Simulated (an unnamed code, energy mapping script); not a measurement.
# GdBr: energy mapping under PBE+U with a computed U

How strongly do the moments of GdBr couple under PBE+U with a computed U? The plan is to run several orders and fit a Heisenberg model.

Method: PBE with U on Gd f by linear response, ortho-atomic projectors; plane waves, U on orthogonalised atomic orbitals unless named otherwise, collinear spin, no spin–orbit coupling, in the unnamed code.

Report form: the programs' logs are mostly left out.

## 1. The starting structure

Symmetry: P-3m1, No. 164, trigonal system. Conventional cell: a = 3.864 Å, b = 3.864 Å, c = 10.073 Å, α = 90.00°, β = 90.00°, γ = 120.00°. Nearest to Gd lie 3 Br at 2.95 Å. Br has 3 Gd at 2.95 Å nearest. Farther neighbours and most contacts between anions are not listed.

Coordinates:

```cif
data_structure
_symmetry_space_group_name_H-M 'P-3m1'
_symmetry_Int_Tables_number 164
_cell_length_a 3.8642
_cell_length_b 3.8642
_cell_length_c 10.0733
_cell_angle_alpha 90.000
_cell_angle_beta 90.000
_cell_angle_gamma 120.000
_cell_volume 130.26
loop_
_atom_site_label
_atom_site_type_symbol
_atom_site_symmetry_multiplicity
_atom_site_Wyckoff_symbol
_atom_site_fract_x
_atom_site_fract_y
_atom_site_fract_z
_atom_site_occupancy
Gd1 Gd 2 d 0.66667 0.33333 0.85941 1
Br1 Br 2 d 0.66667 0.33333 0.33187 1
```

The cell comes from a database of computed structures, and need not be the one that the compound takes in experiment.

With a computed U no number in the result is fitted to experiment, though U carries the errors of its own one-shot run.

## 2. U by linear response

A small shift of the shell's potential moves charge, once with all else frozen (χ₀) and once with the crystal screening it (χ); U is the difference of their inverses, taken as matrices. The response is summed over a mesh of wavevectors, so that a shifted site feels less of its own images.

File input.yaml:

```yaml
crystal:
  lattice:
    - [3.864205701, 0.0, 0.0]
    - [-1.932102851, 3.346500303, 0.0]
    - [0.0, 0.0, 10.07333812]
  atoms:
    - { symbol: Gd, position: [0.666666657, 0.333333323, 0.85941043], spin: 7.0 }
    - { symbol: Gd, position: [0.333333323, 0.666666657, 0.14058957], spin: -7.0 }
    - { symbol: Br, position: [0.666666657, 0.333333323, 0.33186512] }
    - { symbol: Br, position: [0.333333323, 0.666666657, 0.66813488] }
magnetization:
  spin_polarized: true
kpoints:
  mp_grid: { grid: [8, 8, 2] }
hamiltonian:
  xc: pbe
  hubbard:
    sites: [{ species: Gd, l: f, u_eff: linear-response }]
    projectors: ortho-atomic
    lr: { qmesh: [2, 2, 1], qmesh_shift: [0.5, 0.5, 0.5] }
scf:
  occupations: { method: fermi_dirac, width: 0.05 }
output:
  eigenvalues: true
```

Launch:

```console
$ dft run input.yaml --threads 4 --pin off --max-ram 8192MiB --backend cpu --events-out ev --progress --plain --runs-dir out
```

Run time: 2.4 min. Hardware: 4 threads of Arm Neoverse V2, shared host; peak memory 1.5 GiB; 9.3 min of CPU time.

The response of each shell:

| site | electrons | χ₀ (1/eV) | χ (1/eV) | U (eV) |
| --- | --- | --- | --- | --- |
| Gd1 | 7.150 | -0.6472 | -0.1642 | 4.55 |
| Gd2 | 7.150 | -0.6472 | -0.1642 | 4.55 |

For Gd1 the on-site elements alone give 1/χ₀ − 1/χ = 4.54 eV, the inverses of the full matrices 4.55 eV, and the program reports 4.55 eV. The state, moments and gap printed next belong to the closing SCF at this U.

The mean over each element's sites is typed into the runs below, where the first set of runs used U = 6 eV on Gd f, ortho-atomic projectors.

## 3. Seed run in the crystal's own cell

A corrected shell can settle in several orbital fillings. One parallel run, with an occupation width a fifth wider than the orders use, therefore is to supply the occupation matrices. All orders start from them.

File input.yaml:

```yaml
crystal:
  lattice:
    - [3.864205701, 0.0, 0.0]
    - [-1.932102851, 3.346500303, 0.0]
    - [0.0, 0.0, 10.07333812]
  atoms:
    - { symbol: Gd, position: [0.666666657, 0.333333323, 0.85941043], spin: 7.0 }
    - { symbol: Gd, position: [0.333333323, 0.666666657, 0.14058957], spin: 7.0 }
    - { symbol: Br, position: [0.666666657, 0.333333323, 0.33186512] }
    - { symbol: Br, position: [0.333333323, 0.666666657, 0.66813488] }
magnetization:
  spin_polarized: true
kpoints:
  mp_grid: { grid: [11, 11, 4] }
hamiltonian:
  xc: pbe
  hubbard:
    sites: [{ species: Gd, l: f, u_eff: 4.55 }]
    projectors: ortho-atomic
scf:
  occupations: { method: fermi_dirac, width: 0.06 }
output:
  eigenvalues: true
```

Elapsed: 16 s, on 4 threads; peak memory 0.81 GiB; 57 s of CPU time.

Read from the output:

| Property | Result |
| --- | --- |
| final state | ferromagnetic |
| electrons in the corrected shells | 7.011, 7.011 e |
| largest moment | 7.345 μB |

## 4. Order 1: parallel, cell A of 4 atoms

Each cell gets its own parallel run on the same mesh, so that most of the mesh error cancels in the differences.

input.yaml, the sections that differ from step 3:

```yaml
hamiltonian:
  xc: pbe
  hubbard:
    sites:
      - { species: Gd, l: f, u_eff: 4.55 }
      - { site: 0, l: f, u_eff: 4.55, starting_ns: [{ spin: up, occupation_matrix: gd1_major }, { spin: down, occupation_matrix: gd1_minor }] }
      - { site: 1, l: f, u_eff: 4.55, starting_ns: [{ spin: up, occupation_matrix: gd2_major }, { spin: down, occupation_matrix: gd2_minor }] }
    projectors: ortho-atomic
    occupation_matrices:
      gd1_major:
        matrix:
          - [0.999, 0.0, 0.0, 0.0, 0.0, 0.0, 0.0]
          - [0.0, 0.999, 0.0, 0.0, 0.0, 0.0, 0.0]
          - [0.0, 0.0, 0.999, 0.0, 0.0, 0.0, 0.0]
          - [0.0, 0.0, 0.0, 0.999, 0.0, 0.0, 0.0]
          - [0.0, 0.0, 0.0, 0.0, 0.999, 0.0, 0.0]
          - [0.0, 0.0, 0.0, 0.0, 0.0, 0.999, 0.0]
          - [0.0, 0.0, 0.0, 0.0, 0.0, 0.0, 0.999]
      gd1_minor:
        matrix:
          - [0.003, 0.0, 0.0, 0.0, 0.0, 0.0, -0.002]
          - [0.0, 0.002, 0.0, 0.0, 0.001, 0.0, 0.0]
          - [0.0, 0.0, 0.002, 0.001, 0.0, 0.0, 0.0]
          - [0.0, 0.0, 0.001, 0.004, 0.0, 0.0, 0.0]
          - [0.0, 0.001, 0.0, 0.0, 0.004, 0.0, 0.0]
          - [0.0, 0.0, 0.0, 0.0, 0.0, 0.001, 0.0]
          - [-0.002, 0.0, 0.0, 0.0, 0.0, 0.0, 0.003]
      gd2_major:
        matrix:
          - [0.999, 0.0, 0.0, 0.0, 0.0, 0.0, 0.0]
          - [0.0, 0.999, 0.0, 0.0, 0.0, 0.0, 0.0]
          - [0.0, 0.0, 0.999, 0.0, 0.0, 0.0, 0.0]
          - [0.0, 0.0, 0.0, 0.999, 0.0, 0.0, 0.0]
          - [0.0, 0.0, 0.0, 0.0, 0.999, 0.0, 0.0]
          - [0.0, 0.0, 0.0, 0.0, 0.0, 0.999, 0.0]
          - [0.0, 0.0, 0.0, 0.0, 0.0, 0.0, 0.999]
      gd2_minor:
        matrix:
          - [0.003, 0.0, 0.0, 0.0, 0.0, 0.0, -0.002]
          - [0.0, 0.002, 0.0, 0.0, 0.001, 0.0, 0.0]
          - [0.0, 0.0, 0.002, 0.001, 0.0, 0.0, 0.0]
          - [0.0, 0.0, 0.001, 0.004, 0.0, 0.0, 0.0]
          - [0.0, 0.001, 0.0, 0.0, 0.004, 0.0, 0.0]
          - [0.0, 0.0, 0.0, 0.0, 0.0, 0.001, 0.0]
          - [-0.002, 0.0, 0.0, 0.0, 0.0, 0.0, 0.003]
scf:
  occupations: { method: fermi_dirac, width: 0.05 }
# crystal, magnetization, kpoints, output: as in step 3
```

The job ended after 18 s (4 threads; peak memory 0.8 GiB; 66 s of CPU time).

Spin moment in the sphere by atom:

```
atom  spin moment in the sphere (μB)
 Gd1                            7.35
 Gd2                            7.35
 Br3                            0.00
 Br4                            0.00
```

The run ends ferromagnetic.

## 5. Compensated +− start in cell A (4 atoms)

This order reverses 3 of the 3 neighbours at 3.61 Å, 0 of the 6 neighbours at 3.86 Å and 3 of the 3 neighbours at 5.29 Å, counted for an average magnetic atom.

input.yaml: that of step 4 with these lines changed.

```diff
@@ -7,3 +7,3 @@
     - { symbol: Gd, position: [0.666666657, 0.333333323, 0.85941043], spin: 7.0 }
-    - { symbol: Gd, position: [0.333333323, 0.666666657, 0.14058957], spin: 7.0 }
+    - { symbol: Gd, position: [0.333333323, 0.666666657, 0.14058957], spin: -7.0 }
     - { symbol: Br, position: [0.666666657, 0.333333323, 0.33186512] }
@@ -20,3 +20,3 @@
       - { site: 0, l: f, u_eff: 4.55, starting_ns: [{ spin: up, occupation_matrix: gd1_major }, { spin: down, occupation_matrix: gd1_minor }] }
-      - { site: 1, l: f, u_eff: 4.55, starting_ns: [{ spin: up, occupation_matrix: gd2_major }, { spin: down, occupation_matrix: gd2_minor }] }
+      - { site: 1, l: f, u_eff: 4.55, starting_ns: [{ spin: up, occupation_matrix: gd2_minor }, { spin: down, occupation_matrix: gd2_major }] }
     projectors: ortho-atomic
```

It took 29 s on 4 threads; peak memory 0.8 GiB.

Spin moment in the sphere by atom:

| atom | spin moment in the sphere (μB) |
| --- | --- |
| Gd1 | 7.29 |
| Gd2 | -7.29 |
| Br3 | 0.01 |
| Br4 | -0.01 |

The run ends antiferromagnetic, 75.27 meV a magnetic atom above the parallel order of its cell (energies taken at zero occupation width, not the printed F).

## 6. Run 3 (parallel; cell B, 8 atoms)

The parallel order again, as the reference for this cell.

input.yaml: that of step 5 with these lines changed.

```diff
@@ -2,10 +2,14 @@
   lattice:
-    - [3.864205701, 0.0, 0.0]
-    - [-1.932102851, 3.346500303, 0.0]
-    - [0.0, 0.0, 10.07333812]
+    - [-3.864205701, 0.0, 0.0]
+    - [-1.0e-09, 6.693000606, 0.0]
+    - [1.932102851, -3.346500303, -10.07333812]
   atoms:
-    - { symbol: Gd, position: [0.666666657, 0.333333323, 0.85941043], spin: 7.0 }
-    - { symbol: Gd, position: [0.333333323, 0.666666657, 0.14058957], spin: -7.0 }
-    - { symbol: Br, position: [0.666666657, 0.333333323, 0.33186512] }
-    - { symbol: Br, position: [0.333333323, 0.666666657, 0.66813488] }
+    - { symbol: Gd, position: [0.070294789, 0.736961447, 0.14058957], spin: 7.0 }
+    - { symbol: Gd, position: [0.570294789, 0.236961446, 0.14058957], spin: 7.0 }
+    - { symbol: Gd, position: [0.929705221, 0.263038544, 0.85941043], spin: 7.0 }
+    - { symbol: Gd, position: [0.429705221, 0.763038544, 0.85941043], spin: 7.0 }
+    - { symbol: Br, position: [0.334067444, 0.000734102, 0.66813488] }
+    - { symbol: Br, position: [0.834067444, 0.500734102, 0.66813488] }
+    - { symbol: Br, position: [0.665932566, 0.999265889, 0.33186512] }
+    - { symbol: Br, position: [0.165932566, 0.499265888, 0.33186512] }
 magnetization:
@@ -13,3 +17,3 @@
 kpoints:
-  mp_grid: { grid: [11, 11, 4] }
+  mp_grid: { grid: [10, 6, 10] }
 hamiltonian:
@@ -20,3 +24,5 @@
       - { site: 0, l: f, u_eff: 4.55, starting_ns: [{ spin: up, occupation_matrix: gd1_major }, { spin: down, occupation_matrix: gd1_minor }] }
-      - { site: 1, l: f, u_eff: 4.55, starting_ns: [{ spin: up, occupation_matrix: gd2_minor }, { spin: down, occupation_matrix: gd2_major }] }
+      - { site: 1, l: f, u_eff: 4.55, starting_ns: [{ spin: up, occupation_matrix: gd1_major }, { spin: down, occupation_matrix: gd1_minor }] }
+      - { site: 2, l: f, u_eff: 4.55, starting_ns: [{ spin: up, occupation_matrix: gd2_major }, { spin: down, occupation_matrix: gd2_minor }] }
+      - { site: 3, l: f, u_eff: 4.55, starting_ns: [{ spin: up, occupation_matrix: gd2_major }, { spin: down, occupation_matrix: gd2_minor }] }
     projectors: ortho-atomic
```

Wall time 4.7 min (4 threads); peak memory 4.9 GiB.

The run ends ferromagnetic. For each magnetic atom its energy differs from the parallel run of the first cell by 0.24 meV, an error that one common reference would have brought in.

## 7. Compensated +−−+ start in cell B (8 atoms)

This order reverses 1 of the 3 neighbours at 3.61 Å, 4 of the 6 neighbours at 3.86 Å and 3 of the 3 neighbours at 5.29 Å, counted for an average magnetic atom.

input.yaml: that of step 6 with these lines changed.

```diff
@@ -7,4 +7,4 @@
     - { symbol: Gd, position: [0.070294789, 0.736961447, 0.14058957], spin: 7.0 }
-    - { symbol: Gd, position: [0.570294789, 0.236961446, 0.14058957], spin: 7.0 }
-    - { symbol: Gd, position: [0.929705221, 0.263038544, 0.85941043], spin: 7.0 }
+    - { symbol: Gd, position: [0.570294789, 0.236961446, 0.14058957], spin: -7.0 }
+    - { symbol: Gd, position: [0.929705221, 0.263038544, 0.85941043], spin: -7.0 }
     - { symbol: Gd, position: [0.429705221, 0.763038544, 0.85941043], spin: 7.0 }
@@ -24,4 +24,4 @@
       - { site: 0, l: f, u_eff: 4.55, starting_ns: [{ spin: up, occupation_matrix: gd1_major }, { spin: down, occupation_matrix: gd1_minor }] }
-      - { site: 1, l: f, u_eff: 4.55, starting_ns: [{ spin: up, occupation_matrix: gd1_major }, { spin: down, occupation_matrix: gd1_minor }] }
-      - { site: 2, l: f, u_eff: 4.55, starting_ns: [{ spin: up, occupation_matrix: gd2_major }, { spin: down, occupation_matrix: gd2_minor }] }
+      - { site: 1, l: f, u_eff: 4.55, starting_ns: [{ spin: up, occupation_matrix: gd1_minor }, { spin: down, occupation_matrix: gd1_major }] }
+      - { site: 2, l: f, u_eff: 4.55, starting_ns: [{ spin: up, occupation_matrix: gd2_minor }, { spin: down, occupation_matrix: gd2_major }] }
       - { site: 3, l: f, u_eff: 4.55, starting_ns: [{ spin: up, occupation_matrix: gd2_major }, { spin: down, occupation_matrix: gd2_minor }] }
```

Run time: 4 min. Hardware: 4 threads; peak memory 5.1 GiB.

The run ends antiferromagnetic, 77.92 meV a magnetic atom above the parallel order of its cell (energies taken at zero occupation width, not the printed F).

## 8. Compensated +−+− start in cell B (8 atoms)

This order reverses 2 of the 3 neighbours at 3.61 Å, 4 of the 6 neighbours at 3.86 Å and 0 of the 3 neighbours at 5.29 Å, counted for an average magnetic atom.

input.yaml: that of step 7 with these lines changed.

```diff
@@ -8,4 +8,4 @@
     - { symbol: Gd, position: [0.570294789, 0.236961446, 0.14058957], spin: -7.0 }
-    - { symbol: Gd, position: [0.929705221, 0.263038544, 0.85941043], spin: -7.0 }
-    - { symbol: Gd, position: [0.429705221, 0.763038544, 0.85941043], spin: 7.0 }
+    - { symbol: Gd, position: [0.929705221, 0.263038544, 0.85941043], spin: 7.0 }
+    - { symbol: Gd, position: [0.429705221, 0.763038544, 0.85941043], spin: -7.0 }
     - { symbol: Br, position: [0.334067444, 0.000734102, 0.66813488] }
@@ -25,4 +25,4 @@
       - { site: 1, l: f, u_eff: 4.55, starting_ns: [{ spin: up, occupation_matrix: gd1_minor }, { spin: down, occupation_matrix: gd1_major }] }
-      - { site: 2, l: f, u_eff: 4.55, starting_ns: [{ spin: up, occupation_matrix: gd2_minor }, { spin: down, occupation_matrix: gd2_major }] }
-      - { site: 3, l: f, u_eff: 4.55, starting_ns: [{ spin: up, occupation_matrix: gd2_major }, { spin: down, occupation_matrix: gd2_minor }] }
+      - { site: 2, l: f, u_eff: 4.55, starting_ns: [{ spin: up, occupation_matrix: gd2_major }, { spin: down, occupation_matrix: gd2_minor }] }
+      - { site: 3, l: f, u_eff: 4.55, starting_ns: [{ spin: up, occupation_matrix: gd2_minor }, { spin: down, occupation_matrix: gd2_major }] }
     projectors: ortho-atomic
```

The job ended after 5.1 min (4 threads; peak memory 5.1 GiB; 20 min of CPU time).

The run ends antiferromagnetic, 153.98 meV a magnetic atom above the parallel order of its cell (energies taken at zero occupation width, not the printed F).

## 9. Run 6 (uncompensated +++−; cell B, 8 atoms)

Reversing part of the moments probes the couplings between the two sets.

input.yaml: that of step 8 with these lines changed.

```diff
@@ -7,3 +7,3 @@
     - { symbol: Gd, position: [0.070294789, 0.736961447, 0.14058957], spin: 7.0 }
-    - { symbol: Gd, position: [0.570294789, 0.236961446, 0.14058957], spin: -7.0 }
+    - { symbol: Gd, position: [0.570294789, 0.236961446, 0.14058957], spin: 7.0 }
     - { symbol: Gd, position: [0.929705221, 0.263038544, 0.85941043], spin: 7.0 }
@@ -24,3 +24,3 @@
       - { site: 0, l: f, u_eff: 4.55, starting_ns: [{ spin: up, occupation_matrix: gd1_major }, { spin: down, occupation_matrix: gd1_minor }] }
-      - { site: 1, l: f, u_eff: 4.55, starting_ns: [{ spin: up, occupation_matrix: gd1_minor }, { spin: down, occupation_matrix: gd1_major }] }
+      - { site: 1, l: f, u_eff: 4.55, starting_ns: [{ spin: up, occupation_matrix: gd1_major }, { spin: down, occupation_matrix: gd1_minor }] }
       - { site: 2, l: f, u_eff: 4.55, starting_ns: [{ spin: up, occupation_matrix: gd2_major }, { spin: down, occupation_matrix: gd2_minor }] }
```

It took 7.3 min on 4 threads; peak memory 5.1 GiB.

The run was stopped unfinished when the time set aside for it ran out, so what it printed is not taken as a result.

## 10. Parallel start in cell C (8 atoms)

This run holds the same structure in another cell (b 6.693 → 3.864 Å, c 10.789 → 20.147 Å, α 108.1 → 90.0°, β 100.3 → 90.0°, γ 90.0 → 120.0°).

input.yaml: that of step 9 with these lines changed.

```diff
@@ -2,14 +2,14 @@
   lattice:
-    - [-3.864205701, 0.0, 0.0]
-    - [-1.0e-09, 6.693000606, 0.0]
-    - [1.932102851, -3.346500303, -10.07333812]
+    - [3.864205701, 0.0, 0.0]
+    - [-1.932102851, 3.346500303, 0.0]
+    - [0.0, 0.0, 20.14667624]
   atoms:
-    - { symbol: Gd, position: [0.070294789, 0.736961447, 0.14058957], spin: 7.0 }
-    - { symbol: Gd, position: [0.570294789, 0.236961446, 0.14058957], spin: 7.0 }
-    - { symbol: Gd, position: [0.929705221, 0.263038544, 0.85941043], spin: 7.0 }
-    - { symbol: Gd, position: [0.429705221, 0.763038544, 0.85941043], spin: -7.0 }
-    - { symbol: Br, position: [0.334067444, 0.000734102, 0.66813488] }
-    - { symbol: Br, position: [0.834067444, 0.500734102, 0.66813488] }
-    - { symbol: Br, position: [0.665932566, 0.999265889, 0.33186512] }
-    - { symbol: Br, position: [0.165932566, 0.499265888, 0.33186512] }
+    - { symbol: Gd, position: [0.666666657, 0.333333323, 0.429705215], spin: 7.0 }
+    - { symbol: Gd, position: [0.666666657, 0.333333323, 0.929705215], spin: 7.0 }
+    - { symbol: Gd, position: [0.333333323, 0.666666657, 0.070294785], spin: 7.0 }
+    - { symbol: Gd, position: [0.333333323, 0.666666657, 0.570294785], spin: 7.0 }
+    - { symbol: Br, position: [0.666666657, 0.333333323, 0.16593256] }
+    - { symbol: Br, position: [0.666666657, 0.333333323, 0.66593256] }
+    - { symbol: Br, position: [0.333333323, 0.666666657, 0.33406744] }
+    - { symbol: Br, position: [0.333333323, 0.666666657, 0.83406744] }
 magnetization:
@@ -17,3 +17,3 @@
 kpoints:
-  mp_grid: { grid: [10, 6, 10] }
+  mp_grid: { grid: [11, 11, 2] }
 hamiltonian:
@@ -26,3 +26,3 @@
       - { site: 2, l: f, u_eff: 4.55, starting_ns: [{ spin: up, occupation_matrix: gd2_major }, { spin: down, occupation_matrix: gd2_minor }] }
-      - { site: 3, l: f, u_eff: 4.55, starting_ns: [{ spin: up, occupation_matrix: gd2_minor }, { spin: down, occupation_matrix: gd2_major }] }
+      - { site: 3, l: f, u_eff: 4.55, starting_ns: [{ spin: up, occupation_matrix: gd2_major }, { spin: down, occupation_matrix: gd2_minor }] }
     projectors: ortho-atomic
```

Run time: 43 s. Hardware: 4 threads; peak memory 1.5 GiB.

The run ends ferromagnetic. For each magnetic atom its energy differs from the parallel run of the first cell by 0.02 meV, an error that one common reference would have brought in.

[end of part 1 of 2]

[Logs and program files are shortened in this print: banners, set-up blocks, solver, clock and traceback lines can be left out without a mark of their own.]

[Logs are printed without paths, hosts, clocks, repeated set-up lines and the standing remarks that a program may print on its own settings, such as how far it seeks lower states.]

[Hosts, paths, dates, database ids (printed as entryN), source tags and the programs' standing remarks are cut or masked in the printed files.]

[Where a cell is said to come from a database of computed structures, the database is the Materials Project.]
